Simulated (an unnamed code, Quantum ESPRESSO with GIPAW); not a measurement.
# From a shielding tensor to span, skew and asymmetry: 19F in KCaF3

A GIPAW calculation (PBEsol, plane-wave PAW, Quantum ESPRESSO with GIPAW in a patched development version; no macroscopic shape term) gives this shielding tensor, in ppm and Cartesian axes, for one F site of KCaF3 (atom 13; bound to Ca2K3; site symmetry 1):

```
    259.46       12.15       88.24
     12.98      166.23       -6.31
     89.57       -6.38      255.39
```

The cell is the Pnma form of a database entry, atoms relaxed, static and at 0 K.

Shifts follow from reference lines fitted to measured solids with this functional and these files. 19F bound to cations with low empty d or f shells (Ca, Sc, Ti, La and kin; for O also their heavier kin), which semilocal functionals deshield too much: δ = (44.2 − σ) / 1.409, zero at CFCl3, fitted to 5 measured values, from CaF2, LaF3 and ScF3, with a scatter of 5.3 ppm r.m.s., on σ without the shape term. Kinds of site that fitted badly were split off after the misses were seen, so the scatter is that of the points kept.

**Task.** Find the isotropic shielding, the principal values, span and skew, and the reduced anisotropy and asymmetry, and turn them into shifts.

1. The isotropic value is a third of the trace: (259.46 + 166.23 + 255.39) / 3 = 227.0 ppm.

2. Line positions depend to first order on the symmetric part alone, (σ + σᵀ)/2. The antisymmetric part, at most 0.7 ppm here, drops out. Less the isotropic value, the symmetric part is

```
     32.43       12.57       88.90
     12.57      -60.80       -6.34
     88.90       -6.34       28.36
```

3. For this traceless matrix D, let p = tr(D²)/6 = 3626 and q = det(D)/2 = 202328. With φ = arccos(q / p^(3/2)) / 3 = 7.36°, the eigenvalues are 2√p cos(φ + 120°·m): 119.4, -46.4 and -73.1. So σ11 = 153.9, σ22 = 180.7 and σ33 = 346.5 ppm.

4. Span Ω = σ33 − σ11 = 192.5 ppm. Skew κ = 3(σ_iso − σ22)/Ω = 0.72.

5. In the Haeberlen order, zz is the value farthest from σ_iso (346.5), yy the nearest (180.7). The reduced anisotropy is σ_zz − σ_iso = 119.4 ppm and η = (σ_yy − σ_xx)/(σ_zz − σ_iso) = 0.22.

6. On the shift scale δ = (44.2 − σ) / 1.409: δ_iso = -129.7 ppm, δ11 = -77.8, δ22 = -96.8, δ33 = -214.4 ppm. From the shielding alone, a static powder pattern of a rigid site has its edges at δ11 and δ33 and its peak at δ22; dipolar couplings among these abundant spins would blur it. The line's scatter, 5.3 ppm, is the least error to expect on δ_iso. The slope was fitted to isotropic values, so its use on principal values is an assumption.

Wall times in the study that this comes from, which may hold more runs than are used here (PBEsol, KCaF3, 20 atoms, k-mesh 3×2×3, cutoff 55 Ry), all on 4 MPI ranks of Arm Neoverse N1, shared host:

| program | run | wall time |
| --- | --- | --- |
| Quantum ESPRESSO's pw.x | SCF | 3 min |
| Quantum ESPRESSO's gipaw.x | NMR shieldings | 28 min |

Each time is that of one step. Some steps read the files of earlier runs, which need not all be listed here.

[Banner, clock, file and message-heading lines were taken out of the pw.x and gipaw.x logs.]

[Logs are printed without paths, hosts, clocks, repeated set-up lines and the standing remarks that a program may print on its own settings, such as how far it seeks lower states.]

[Hosts, paths, dates, database ids (printed as entryN), source tags and the programs' standing remarks are cut or masked in the printed files.]

[This study's Quantum ESPRESSO runs used a patched development version (8.0dev).]
